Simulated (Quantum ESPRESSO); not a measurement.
# Angle-resolved view of monolayer InCl, part 4 of 7

Aim: the bands that angle-resolved photoemission would see on monolayer InCl, and the vacuum level.

Quantum ESPRESSO 7.5; DFT, PBEsol, plane waves, ultrasoft GBRV pseudopotentials, scalar-relativistic (the session's first sound run).

So far, gap on the k-mesh (eV): step 2 (the crystal that the slab is cut from) 1.39.

## 6. Projected DOS and spectra

projwfc.x splits the states by atom and shell, which the spectra need, since each shell has its own cross section.

File projwfc.in:

```
&projwfc
  prefix = 'pes'
  outdir = './tmp'
  filpdos = 'pes'
  ngauss = 0
  degauss = 0.00882
  DeltaE = 0.05
  Emin = -30.43
  Emax = 11.57
/
```

The run is started by

```sh
$ OMP_NUM_THREADS=1 mpirun -n 8 projwfc.x -in projwfc.in > projwfc.out
```

What it wrote:

```text
[banner, memory and clock lines left out]
Program PROJWFC v.7.5 starts

          URL

     ./tmp/pes.save/

     IMPORTANT: XC functional enforced from input :
     Exchange-correlation= PBESOL
                           (   1   4  10   8   0   0   0)
     Any further DFT definition will be discarded
     Please, verify this is what you really want

     negative rho (up, down):  3.145E-02 0.000E+00

     Gaussian broadening (read from input): ngauss,degauss=   0    0.008820

     Calling projwave ....
     one sub-group per band group will be used

     linear algebra parallelized on   4 procs

  Problem Sizes
  natomwfc =           26
  nx       =           13
  nbnd     =           28
  nkstot   =           16
  npwx     =         1199
  nkb      =           72

     Atomic states used for projection
     (read from pseudopotential files):

     state #   1: atom   1 (In ), wfc  1 (l=2 m= 1)
     state #   2: atom   1 (In ), wfc  1 (l=2 m= 2)
     state #   3: atom   1 (In ), wfc  1 (l=2 m= 3)
     state #   4: atom   1 (In ), wfc  1 (l=2 m= 4)
     state #   5: atom   1 (In ), wfc  1 (l=2 m= 5)
     state #   6: atom   1 (In ), wfc  2 (l=0 m= 1)
     state #   7: atom   1 (In ), wfc  3 (l=1 m= 1)
     state #   8: atom   1 (In ), wfc  3 (l=1 m= 2)
     state #   9: atom   1 (In ), wfc  3 (l=1 m= 3)
     state #  10: atom   2 (Cl ), wfc  1 (l=0 m= 1)
     state #  11: atom   2 (Cl ), wfc  2 (l=1 m= 1)
     state #  12: atom   2 (Cl ), wfc  2 (l=1 m= 2)
     state #  13: atom   2 (Cl ), wfc  2 (l=1 m= 3)
     state #  14: atom   3 (Cl ), wfc  1 (l=0 m= 1)
     state #  15: atom   3 (Cl ), wfc  2 (l=1 m= 1)
     state #  16: atom   3 (Cl ), wfc  2 (l=1 m= 2)
     state #  17: atom   3 (Cl ), wfc  2 (l=1 m= 3)
     state #  18: atom   4 (In ), wfc  1 (l=2 m= 1)
     state #  19: atom   4 (In ), wfc  1 (l=2 m= 2)
     state #  20: atom   4 (In ), wfc  1 (l=2 m= 3)
     state #  21: atom   4 (In ), wfc  1 (l=2 m= 4)
     state #  22: atom   4 (In ), wfc  1 (l=2 m= 5)
     state #  23: atom   4 (In ), wfc  2 (l=0 m= 1)
     state #  24: atom   4 (In ), wfc  3 (l=1 m= 1)
     state #  25: atom   4 (In ), wfc  3 (l=1 m= 2)
     state #  26: atom   4 (In ), wfc  3 (l=1 m= 3)

 k =   0.0000000000  0.0000000000  0.0000000000
==== e(   1) =   -16.38842 eV ====
     psi = 0.440*[#  10]+0.440*[#  14]+0.034*[#   6]+0.034*[#  23]+0.025*[#   7]
          +0.025*[#  24]
    |psi|^2 = 1.000
==== e(   2) =   -15.96394 eV ====
     psi = 0.428*[#  10]+0.428*[#  14]+0.063*[#   1]+0.063*[#  18]+0.007*[#   6]
          +0.007*[#  23]
    |psi|^2 = 0.999
==== e(   3) =   -14.60397 eV ====
     psi = 0.499*[#   4]+0.499*[#  21]
    |psi|^2 = 0.999
==== e(   4) =   -14.60040 eV ====
     psi = 0.477*[#   4]+0.477*[#  21]+0.022*[#   1]+0.022*[#  18]
    |psi|^2 = 0.999
==== e(   5) =   -14.58642 eV ====
     psi = 0.474*[#   1]+0.474*[#  18]+0.022*[#   4]+0.022*[#  21]+0.003*[#  11]
          +0.003*[#  15]
    |psi|^2 = 1.000
==== e(   6) =   -14.55756 eV ====
     psi = 0.500*[#   5]+0.500*[#  22]
    |psi|^2 = 0.999
==== e(   7) =   -14.55460 eV ====
     psi = 0.500*[#   5]+0.500*[#  22]
    |psi|^2 = 1.000
==== e(   8) =   -14.54949 eV ====
     psi = 0.498*[#   2]+0.498*[#  19]+0.001*[#  12]+0.001*[#  16]
    |psi|^2 = 1.000
==== e(   9) =   -14.54943 eV ====
     psi = 0.499*[#   3]+0.499*[#  20]
    |psi|^2 = 1.000
==== e(  10) =   -14.53404 eV ====
     psi = 0.500*[#   3]+0.500*[#  20]
    |psi|^2 = 1.000
==== e(  11) =   -14.53310 eV ====
     psi = 0.500*[#   2]+0.500*[#  19]
    |psi|^2 = 1.000
==== e(  12) =   -14.33599 eV ====
     psi = 0.436*[#   1]+0.436*[#  18]+0.061*[#  10]+0.061*[#  14]+0.001*[#   6]
          +0.001*[#  23]
    |psi|^2 = 1.000
==== e(  13) =    -6.08452 eV ====
     psi = 0.271*[#   6]+0.271*[#  23]+0.218*[#  11]+0.218*[#  15]+0.008*[#  10]
          +0.008*[#  14]
    |psi|^2 = 0.995
==== e(  14) =    -5.00778 eV ====
     psi = 0.420*[#  11]+0.420*[#  15]+0.067*[#   7]+0.067*[#  24]+0.007*[#  10]
          +0.007*[#  14]+0.003*[#   1]+0.003*[#  18]
    |psi|^2 = 0.997
==== e(  15) =    -4.71755 eV ====
     psi = 0.442*[#  12]+0.442*[#  16]+0.055*[#   8]+0.055*[#  25]+0.001*[#   2]
          +0.001*[#  19]
    |psi|^2 = 0.998
==== e(  16) =    -4.61725 eV ====
     psi = 0.446*[#  13]+0.446*[#  17]+0.052*[#   9]+0.052*[#  26]+0.001*[#   3]
          +0.001*[#  20]
    |psi|^2 = 0.998
[...]
psi = 0.456*[#   6]+0.456*[#  23]+0.030*[#  10]+0.030*[#  14]+0.005*[#   7]
          +0.005*[#  24]+0.002*[#  12]+0.002*[#  16]
[...]
psi = 0.462*[#  12]+0.462*[#  16]+0.035*[#   8]+0.035*[#  25]+0.001*[#   6]
          +0.001*[#  23]
[...]
psi = 0.468*[#  13]+0.468*[#  17]+0.031*[#   9]+0.031*[#  26]
[...]
psi = 0.250*[#  11]+0.250*[#  15]+0.193*[#   6]+0.193*[#  23]+0.049*[#   7]
          +0.049*[#  24]+0.002*[#  10]+0.002*[#  14]
[...]
psi = 0.382*[#   7]+0.382*[#  24]+0.027*[#  11]+0.027*[#  15]+0.021*[#   6]
          +0.021*[#  23]
[...]
psi = 0.283*[#   7]+0.283*[#  24]+0.050*[#  11]+0.050*[#  15]+0.017*[#  10]
          +0.017*[#  14]+0.002*[#   6]+0.002*[#  23]
[...]
psi = 0.045*[#   7]+0.045*[#  24]+0.008*[#  11]+0.008*[#  15]+0.002*[#  10]
          +0.002*[#  14]
[...]
psi = 0.027*[#   7]+0.027*[#  24]
[...]
psi = 0.003*[#   8]+0.003*[#  25]
[...]
psi = 0.442*[#   8]+0.442*[#  25]+0.034*[#  12]+0.034*[#  16]
[...]
psi = 0.446*[#   9]+0.446*[#  26]+0.031*[#  13]+0.031*[#  17]
[...]
psi = 0.053*[#   7]+0.053*[#  24]+0.010*[#  11]+0.010*[#  15]+0.002*[#  10]
          +0.002*[#  14]
[...]
k =   0.0000000000  0.1694850715  0.0000000000
[...]
psi = 0.437*[#  10]+0.437*[#  14]+0.027*[#   6]+0.027*[#  23]+0.022*[#   7]
          +0.022*[#  24]+0.010*[#   9]+0.010*[#  26]+0.001*[#   3]+0.001*[#  20]

[...]
+0.009*[#  26]+0.004*[#   6]+0.004*[#  23]+0.002*[#   3]+0.002*[#  20]
          +0.001*[#   7]+0.001*[#  24]
[...]
psi = 0.494*[#   4]+0.494*[#  21]+0.004*[#   3]+0.004*[#  20]
[...]
psi = 0.458*[#   4]+0.458*[#  21]+0.041*[#   1]+0.041*[#  18]
[...]
+0.003*[#  15]
[...]
psi = 0.497*[#   5]+0.497*[#  22]
[...]
+0.001*[#  16]
[...]
+0.005*[#  21]
[...]
psi = 0.448*[#   2]+0.448*[#  19]+0.051*[#   5]+0.051*[#  22]
[...]
psi = 0.498*[#   5]+0.498*[#  22]
[...]
psi = 0.499*[#   3]+0.499*[#  20]
[...]
+0.002*[#  10]+0.002*[#  14]+0.002*[#   8]+0.002*[#  25]
[...]
k =   0.1666666667  0.1694850715  0.0000000000
[...]
+0.002*[#   7]+0.002*[#  24]+0.001*[#   9]+0.001*[#  26]
[...]
+0.003*[#   6]+0.003*[#  23]+0.002*[#  10]+0.002*[#  14]
[...]
+0.003*[#  13]+0.003*[#  17]+0.003*[#  12]+0.003*[#  16]
[...]
k =   0.1666666667  0.3389701430  0.0000000000
[...]
+0.003*[#   7]+0.003*[#  24]+0.002*[#   8]+0.002*[#  25]
[...]
+0.011*[#   7]+0.011*[#  24]+0.007*[#   8]+0.007*[#  25]
[...]
+0.009*[#   6]+0.009*[#  23]+0.001*[#  10]+0.001*[#  14]
[...]
+0.005*[#   9]+0.005*[#  26]+0.002*[#  10]+0.002*[#  14]
[...]
+0.004*[#   9]+0.004*[#  26]+0.002*[#  10]+0.002*[#  14]
[...]
+0.002*[#  10]+0.002*[#  14]+0.001*[#   8]+0.001*[#  25]
[...]
+0.001*[#  12]+0.001*[#  16]+0.001*[#  10]+0.001*[#  14]
[...]
k =   0.1666666667 -0.5084552145  0.0000000000
[...]
+0.006*[#   3]+0.006*[#  20]+0.002*[#   6]+0.002*[#  23]
[...]
k =   0.3333333333  0.0000000000  0.0000000000
[...]
k =   0.3333333333  0.1694850715  0.0000000000
[...]
k =   0.3333333333  0.3389701430  0.0000000000
[...]
k =   0.3333333333 -0.5084552145  0.0000000000
[...]
k =  -0.5000000000  0.0000000000  0.0000000000
[...]
psi = 0.490*[#   3]+0.490*[#  20]+0.010*[#   5]+0.010*[#  22]
[...]
psi = 0.490*[#   3]+0.490*[#  20]+0.010*[#   5]+0.010*[#  22]
[...]
psi = 0.459*[#   9]+0.459*[#  26]+0.003*[#  13]+0.003*[#  17]
[...]
psi = 0.459*[#   9]+0.459*[#  26]+0.003*[#  13]+0.003*[#  17]
[...]
k =  -0.5000000000  0.1694850715  0.0000000000
[...]
+0.001*[#  18]
[...]
+0.001*[#  18]
[...]
+0.002*[#  23]
[...]
+0.002*[#  23]
[...]
+0.002*[#  10]+0.002*[#  14]
[...]
+0.002*[#  10]+0.002*[#  14]
[...]
+0.002*[#  17]+0.001*[#  23]
[...]
+0.002*[#  17]+0.001*[#  23]
[...]
k =  -0.5000000000  0.3389701430  0.0000000000
[...]
+0.001*[#  15]+0.001*[#  17]
[...]
+0.001*[#  15]+0.001*[#  17]
[...]
+0.004*[#  14]
[...]
+0.004*[#  14]
[...]
+0.008*[#   7]+0.008*[#  24]
[...]
+0.008*[#   7]+0.008*[#  24]
[...]
+0.004*[#   8]+0.004*[#  25]+0.002*[#  13]+0.002*[#  17]
[...]
+0.004*[#   8]+0.004*[#  25]+0.002*[#  13]+0.002*[#  17]
[...]
+0.010*[#  10]+0.010*[#  14]+0.004*[#  11]+0.004*[#  15]
[...]
+0.010*[#  10]+0.010*[#  14]+0.004*[#  11]+0.004*[#  15]
[...]
+0.015*[#  12]+0.015*[#  16]+0.003*[#   6]+0.003*[#  23]
[...]
+0.015*[#  12]+0.015*[#  16]+0.003*[#   6]+0.003*[#  23]
[...]
+0.048*[#  16]+0.016*[#  11]+0.016*[#  15]+0.003*[#  10]+0.003*[#  14]
          +0.002*[#   8]+0.002*[#  25]+0.001*[#   6]+0.001*[#  23]
[...]
+0.048*[#  16]+0.016*[#  11]+0.016*[#  15]+0.003*[#  10]+0.003*[#  14]
          +0.002*[#   8]+0.002*[#  25]+0.001*[#   6]+0.001*[#  23]
[...]
+0.006*[#  26]+0.003*[#  12]+0.003*[#  16]+0.002*[#   7]+0.002*[#  24]

[...]
+0.006*[#  26]+0.003*[#  12]+0.003*[#  16]+0.002*[#   7]+0.002*[#  24]

[...]
k =  -0.5000000000 -0.5084552145  0.0000000000
[...]
+0.013*[#  18]+0.007*[#   7]+0.007*[#  24]+0.002*[#   6]+0.002*[#  23]

[...]
+0.013*[#  18]+0.007*[#   7]+0.007*[#  24]+0.002*[#   6]+0.002*[#  23]

[...]
psi = 0.283*[#   2]+0.283*[#  19]+0.215*[#   3]+0.215*[#  20]
[...]
psi = 0.283*[#   2]+0.283*[#  19]+0.215*[#   3]+0.215*[#  20]
[...]
psi = 0.499*[#   4]+0.499*[#  21]
[...]
psi = 0.499*[#   4]+0.499*[#  21]
[...]
+0.016*[#  24]+0.002*[#  10]+0.002*[#  14]
[...]
+0.016*[#  24]+0.002*[#  10]+0.002*[#  14]
[...]
+0.052*[#  26]+0.050*[#   8]+0.050*[#  25]
[...]
+0.052*[#  26]+0.050*[#   8]+0.050*[#  25]
[...]
psi = 0.318*[#   6]+0.318*[#  23]+0.155*[#  11]+0.155*[#  15]+0.021*[#   7]
          +0.021*[#  24]
[...]
psi = 0.318*[#   6]+0.318*[#  23]+0.155*[#  11]+0.155*[#  15]+0.021*[#   7]
          +0.021*[#  24]
[...]
==== e(  21) =     2.67516 eV ====
     psi = 0.259*[#   9]+0.259*[#  26]+0.110*[#   8]+0.110*[#  25]+0.068*[#  12]
          +0.068*[#  16]+0.027*[#  13]+0.027*[#  17]
    |psi|^2 = 0.930
==== e(  22) =     2.67516 eV ====
     psi = 0.259*[#   9]+0.259*[#  26]+0.110*[#   8]+0.110*[#  25]+0.068*[#  12]
          +0.068*[#  16]+0.027*[#  13]+0.027*[#  17]
    |psi|^2 = 0.930
==== e(  23) =     2.95537 eV ====
     psi = 0.230*[#   8]+0.230*[#  25]+0.085*[#   9]+0.085*[#  26]+0.060*[#  13]
          +0.060*[#  17]+0.023*[#  12]+0.023*[#  16]+0.005*[#   7]+0.005*[#  24]

    |psi|^2 = 0.806
==== e(  24) =     2.95537 eV ====
     psi = 0.230*[#   8]+0.230*[#  25]+0.085*[#   9]+0.085*[#  26]+0.060*[#  13]
          +0.060*[#  17]+0.023*[#  12]+0.023*[#  16]+0.005*[#   7]+0.005*[#  24]

    |psi|^2 = 0.806
==== e(  25) =     3.26773 eV ====
     psi = 0.420*[#   7]+0.420*[#  24]+0.032*[#  11]+0.032*[#  15]+0.008*[#  10]
          +0.008*[#  14]+0.002*[#   8]+0.002*[#  25]
    |psi|^2 = 0.928
==== e(  26) =     3.26773 eV ====
     psi = 0.420*[#   7]+0.420*[#  24]+0.032*[#  11]+0.032*[#  15]+0.008*[#  10]
          +0.008*[#  14]+0.002*[#   8]+0.002*[#  25]
    |psi|^2 = 0.928
==== e(  27) =     6.71060 eV ====
     psi = 0.004*[#   7]+0.004*[#  24]+0.001*[#  11]+0.001*[#  15]
    |psi|^2 = 0.011
==== e(  28) =     6.71095 eV ====
     psi = 0.004*[#   7]+0.004*[#  24]+0.001*[#  11]+0.001*[#  15]
    |psi|^2 = 0.011

Lowdin Charges:

     Atom #   1: total charge =  12.6728, s =  1.8872,
     Atom #   1: total charge =  12.6728, p =  0.7899, pz=  0.3035, px=  0.2440, py=  0.2424,
     Atom #   1: total charge =  12.6728, d =  9.9958, dz2=  1.9990, dxz=  1.9993, dyz=  1.9992, dx2-y2=  1.9991, dxy=  1.9992,
     Atom #   2: total charge =   7.2728, s =  1.9038,
     Atom #   2: total charge =   7.2728, p =  5.3690, pz=  1.7890, px=  1.7877, py=  1.7924,
     Atom #   2: total charge =   7.2728, d =  0.0000, dz2=  0.0000, dxz=  0.0000, dyz=  0.0000, dx2-y2=  0.0000, dxy=  0.0000,
     Atom #   3: total charge =   7.2728, s =  1.9038,
     Atom #   3: total charge =   7.2728, p =  5.3690, pz=  1.7890, px=  1.7877, py=  1.7924,
     Atom #   3: total charge =   7.2728, d =  0.0000, dz2=  0.0000, dxz=  0.0000, dyz=  0.0000, dx2-y2=  0.0000, dxy=  0.0000,
     Atom #   4: total charge =  12.6728, s =  1.8872,
     Atom #   4: total charge =  12.6728, p =  0.7899, pz=  0.3035, px=  0.2440, py=  0.2424,
     Atom #   4: total charge =  12.6728, d =  9.9958, dz2=  1.9990, dxz=  1.9993, dyz=  1.9992, dx2-y2=  1.9991, dxy=  1.9992,
     Spilling Parameter:   0.0027
```

Wall time 0.97 s (8 MPI ranks of Arm Neoverse V2, shared host).

Numbers from this step:

- zero of energy: valence-band maximum
- gap from the DOS mesh: 2.729 eV
- share of occupied states in no projected shell: 0.0025 of the occupied states in the window

The DOS has structure finer than the step of the table below, so its rows give means over 0.5 eV, whole bins alone (the curve runs from -15.1 to 5.71 eV). Peaks (eV: height): total -14.39: 11.6, -12.89: 74.7; In 4d -12.89: 74; Cl 3p -4.49: 3.71, -3.39: 3.16, -2.79: 6.2, -2.39: 6.62; In 5s -4.89: 1.70, -4.49: 1.92, -0.79: 1.90, -0.19: 3.88; In 5p 3.11: 3.49, 3.71: 3.31, 4.41: 6.31, 5.21: 5.35.

The DOS by E, zero at the valence-band maximum; means over each step; values in states/eV/cell:

| E (eV) | total | In 4d | Cl 3p | In 5s | In 5p | Cl 3s |
| --- | --- | --- | --- | --- | --- | --- |
| -14.5 | 6.99 | 0.515 | 0.00887 | 0.0867 | 0.363 | 6.01 |
| -14.0 | 0.674 | 0.0675 | 3.6e-4 | 0.00259 | 0.0265 | 0.577 |
| -13.5 | 0.0467 | 0.0466 | 1.3e-4 | 0 | 9.4e-6 | 1.9e-5 |
| -13.0 | 35.4 | 35.0 | 0.0706 | 0.00389 | 0.0196 | 0.289 |
| -12.5 | 4.58 | 4.30 | 0.00620 | 0.00167 | 0.0105 | 0.266 |
| -12.0 | 0 | 0 | 0 | 0 | 0 | 0 |
| -11.5 | 0 | 0 | 0 | 0 | 0 | 0 |
| -11.0 | 0 | 0 | 0 | 0 | 0 | 0 |
| -10.5 | 0 | 0 | 0 | 0 | 0 | 0 |
| -10.0 | 0 | 0 | 0 | 0 | 0 | 0 |
| -9.5 | 0 | 0 | 0 | 0 | 0 | 0 |
| -9.0 | 0 | 0 | 0 | 0 | 0 | 0 |
| -8.5 | 0 | 0 | 0 | 0 | 0 | 0 |
| -8.0 | 0 | 0 | 0 | 0 | 0 | 0 |
| -7.5 | 0 | 0 | 0 | 0 | 0 | 0 |
| -7.0 | 0 | 0 | 0 | 0 | 0 | 0 |
| -6.5 | 0 | 0 | 0 | 0 | 0 | 0 |
| -6.0 | 0 | 0 | 0 | 0 | 0 | 0 |
| -5.5 | 0.0973 | 1.6e-4 | 0.0564 | 0.0387 | 0.00134 | 3.7e-4 |
| -5.0 | 3.01 | 0.00451 | 1.72 | 1.18 | 0.0806 | 0.0143 |
| -4.5 | 3.67 | 0.00730 | 2.18 | 1.20 | 0.216 | 0.0561 |
| -4.0 | 1.29 | 0.00352 | 0.889 | 0.209 | 0.153 | 0.0273 |
| -3.5 | 2.45 | 0.00703 | 1.86 | 0.231 | 0.326 | 0.0147 |
| -3.0 | 4.45 | 0.0166 | 3.58 | 0.275 | 0.557 | 0.0111 |
| -2.5 | 5.57 | 0.0195 | 4.86 | 0.164 | 0.490 | 0.0168 |
| -2.0 | 3.58 | 0.0142 | 3.41 | 0.0191 | 0.120 | 0.00241 |
| -1.5 | 0.142 | 8.8e-5 | 0.0762 | 0.0508 | 0.0110 | 0.00282 |
| -1.0 | 1.85 | 0.00168 | 0.660 | 1.04 | 0.114 | 0.0117 |
| -0.5 | 2.80 | 0.00188 | 1.01 | 1.49 | 0.259 | 0.00970 |
| 0.0 | 3.09 | 0.00119 | 1.10 | 1.54 | 0.389 | 0.0109 |
| 0.5 | 0.00361 | 0 | 0.00114 | 0.00188 | 5.1e-4 | 0 |
| 1.0 | 0 | 0 | 0 | 0 | 0 | 0 |
| 1.5 | 0 | 0 | 0 | 0 | 0 | 0 |
| 2.0 | 0 | 0 | 0 | 0 | 0 | 0 |
| 2.5 | 0.191 | 0 | 0.0122 | 0.00172 | 0.156 | 0.0117 |
| 3.0 | 2.50 | 4.8e-4 | 0.112 | 0.0449 | 2.06 | 0.108 |
| 3.5 | 3.14 | 8.3e-4 | 0.221 | 0.0954 | 2.44 | 0.102 |
| 4.0 | 2.47 | 9.3e-4 | 0.236 | 0.0266 | 1.82 | 0.0610 |
| 4.5 | 5.24 | 0.00147 | 0.603 | 0.0880 | 3.86 | 0.0132 |
| 5.0 | 4.26 | 0.00114 | 0.357 | 0.0531 | 3.14 | 0.0360 |

Sums over each group's atoms; a table of it gives point samples, which can step over narrow peaks. Table of DOS of the group by E, zero at the valence-band maximum; 7 of 10 lines; values in states/eV:

| E (eV) | layer 1: In 4d | other layers: In 4d | layer 2: Cl 3p | layer 3: Cl 3p | layer 1: In 5s | other layers: In 5s | layer 1: In 5p |
| --- | --- | --- | --- | --- | --- | --- | --- |
| -15 | 4.5e-4 | 4.5e-4 | 1.8e-4 | 1.8e-4 | 0.00397 | 0.00397 | 0.00476 |
| -14 | 0.00256 | 0.00256 | 1.0e-5 | 1.0e-5 | 1.0e-4 | 1.0e-4 | 8.5e-4 |
| -13 | 20.1 | 20.1 | 0.0431 | 0.0431 | 0.00182 | 0.00182 | 0.00821 |
| -12 | 0 | 0 | 0 | 0 | 0 | 0 | 0 |
| -11 | 0 | 0 | 0 | 0 | 0 | 0 | 0 |
| -10 | 0 | 0 | 0 | 0 | 0 | 0 | 0 |
| -9 | 0 | 0 | 0 | 0 | 0 | 0 | 0 |
| -8 | 0 | 0 | 0 | 0 | 0 | 0 | 0 |
| -7 | 0 | 0 | 0 | 0 | 0 | 0 | 0 |
| -6 | 0 | 0 | 0 | 0 | 0 | 0 | 0 |
| -5 | 0.00265 | 0.00265 | 0.982 | 0.982 | 0.662 | 0.662 | 0.0473 |
| -4 | 0.00185 | 0.00185 | 0.463 | 0.463 | 0.112 | 0.112 | 0.0775 |
| -3 | 0.00803 | 0.00803 | 1.64 | 1.64 | 0.175 | 0.175 | 0.251 |
| -2 | 0.00793 | 0.00793 | 1.91 | 1.91 | 0.00676 | 0.00676 | 0.0510 |
| -1 | 8.3e-4 | 8.3e-4 | 0.293 | 0.293 | 0.495 | 0.495 | 0.0503 |
| 0 | 5.3e-4 | 5.3e-4 | 0.496 | 0.496 | 0.706 | 0.706 | 0.187 |
| 1 | 0 | 0 | 0 | 0 | 0 | 0 | 0 |
| 2 | 0 | 0 | 0 | 0 | 0 | 0 | 0 |
| 3 | 2.6e-4 | 2.6e-4 | 0.0538 | 0.0538 | 0.0190 | 0.0190 | 1.05 |
| 4 | 3.9e-4 | 3.9e-4 | 0.0844 | 0.0844 | 0.00673 | 0.00673 | 0.705 |
| 5 | 5.1e-4 | 5.1e-4 | 0.155 | 0.155 | 0.0210 | 0.0210 | 1.38 |

This run's widths, added to any smearing of the DOS itself: Gaussian 0.6 eV, Lorentzian 0.05 eV. Table of intensity by binding energy, zero at the valence-band maximum; values in % of the maximum within 13 eV:

| binding energy (eV) | 21.2 eV | 60 eV | 1486.7 eV | 8047.8 eV | 9251.7 eV |
| --- | --- | --- | --- | --- | --- |
| -1 | 0.267 | 0.00672 | 0.0174 | 0.0773 | 0.0941 |
| 0 | 20.2 | 0.295 | 1.37 | 8.12 | 10.0 |
| 1 | 12.8 | 0.198 | 0.902 | 5.45 | 6.73 |
| 2 | 65.5 | 0.748 | 1.59 | 1.70 | 1.81 |
| 3 | 71.2 | 0.830 | 1.96 | 3.54 | 4.02 |
| 4 | 23.9 | 0.302 | 0.860 | 2.76 | 3.30 |
| 5 | 31.5 | 0.419 | 1.41 | 6.45 | 7.89 |
| 6 | 0.462 | 0.0185 | 0.0318 | 0.0909 | 0.108 |
| 7 | 0.144 | 0.0191 | 0.0233 | 0.0395 | 0.0440 |
| 8 | 0.0805 | 0.0262 | 0.0290 | 0.0392 | 0.0419 |
| 9 | 0.0527 | 0.0405 | 0.0430 | 0.0518 | 0.0540 |
| 10 | 0.0376 | 0.0733 | 0.0761 | 0.0857 | 0.0879 |
| 11 | 0.0283 | 0.176 | 0.180 | 0.194 | 0.197 |
| 12 | - | 1.69 | 1.71 | 1.77 | 1.78 |
| 13 | - | 94.4 | 94.3 | 94.2 | 94.1 |
| 14 | - | 1.63 | 3.54 | 9.91 | 11.2 |
| 15 | - | 0.545 | 1.77 | 5.90 | 6.75 |

Maxima picked by a test of local sharpness, so broad peaks and shoulders can be missing; peaks within 0.45 eV of a curve's cut are left out. Valence peaks, by row:

| photon energy (eV) | binding energy (eV) | height (% of the maximum within 13 eV) | main shell | its share (%) |
| --- | --- | --- | --- | --- |
| 21.2 | 4.618 | 41.69 | Cl 3p | 98.71 |
| 21.2 | 2.368 | 100 | Cl 3p | 98.89 |
| 21.2 | 0.2679 | 27.38 | Cl 3p | 95.63 |
| 60 | 12.92 | 100 | In 4d | 99.9 |
| 1487 | 14.42 | 8.733 | Cl 3s | 78.55 |
| 1487 | 12.92 | 100 | In 4d | 99.44 |
| 8048 | 14.47 | 28.21 | Cl 3s | 91.54 |
| 8048 | 12.92 | 100 | In 4d | 97.97 |
| 8048 | 4.718 | 8.054 | In 5s | 85.28 |
| 8048 | 0.2679 | 11.09 | In 5s | 90.09 |
| 9252 | 14.47 | 32.2 | Cl 3s | 92.17 |
| 9252 | 12.92 | 100 | In 4d | 97.67 |
| 9252 | 4.718 | 9.832 | In 5s | 87.24 |
| 9252 | 2.818 | 4.3 | In 5s | 41.07 |
| 9252 | 0.2679 | 13.68 | In 5s | 91.27 |

[end of part 4 of 7]

[Logs are printed without paths, hosts, clocks, repeated set-up lines and the standing remarks that a program may print on its own settings, such as how far it seeks lower states.]

[Hosts, paths, dates, database ids (printed as entryN), source tags and the programs' standing remarks are cut or masked in the printed files.]

[Maps of the electrostatic potential energy from the unnamed code leave out the sawtooth potential of an applied field or a dipole correction, so their vacuum need not be flat; work functions include it.]
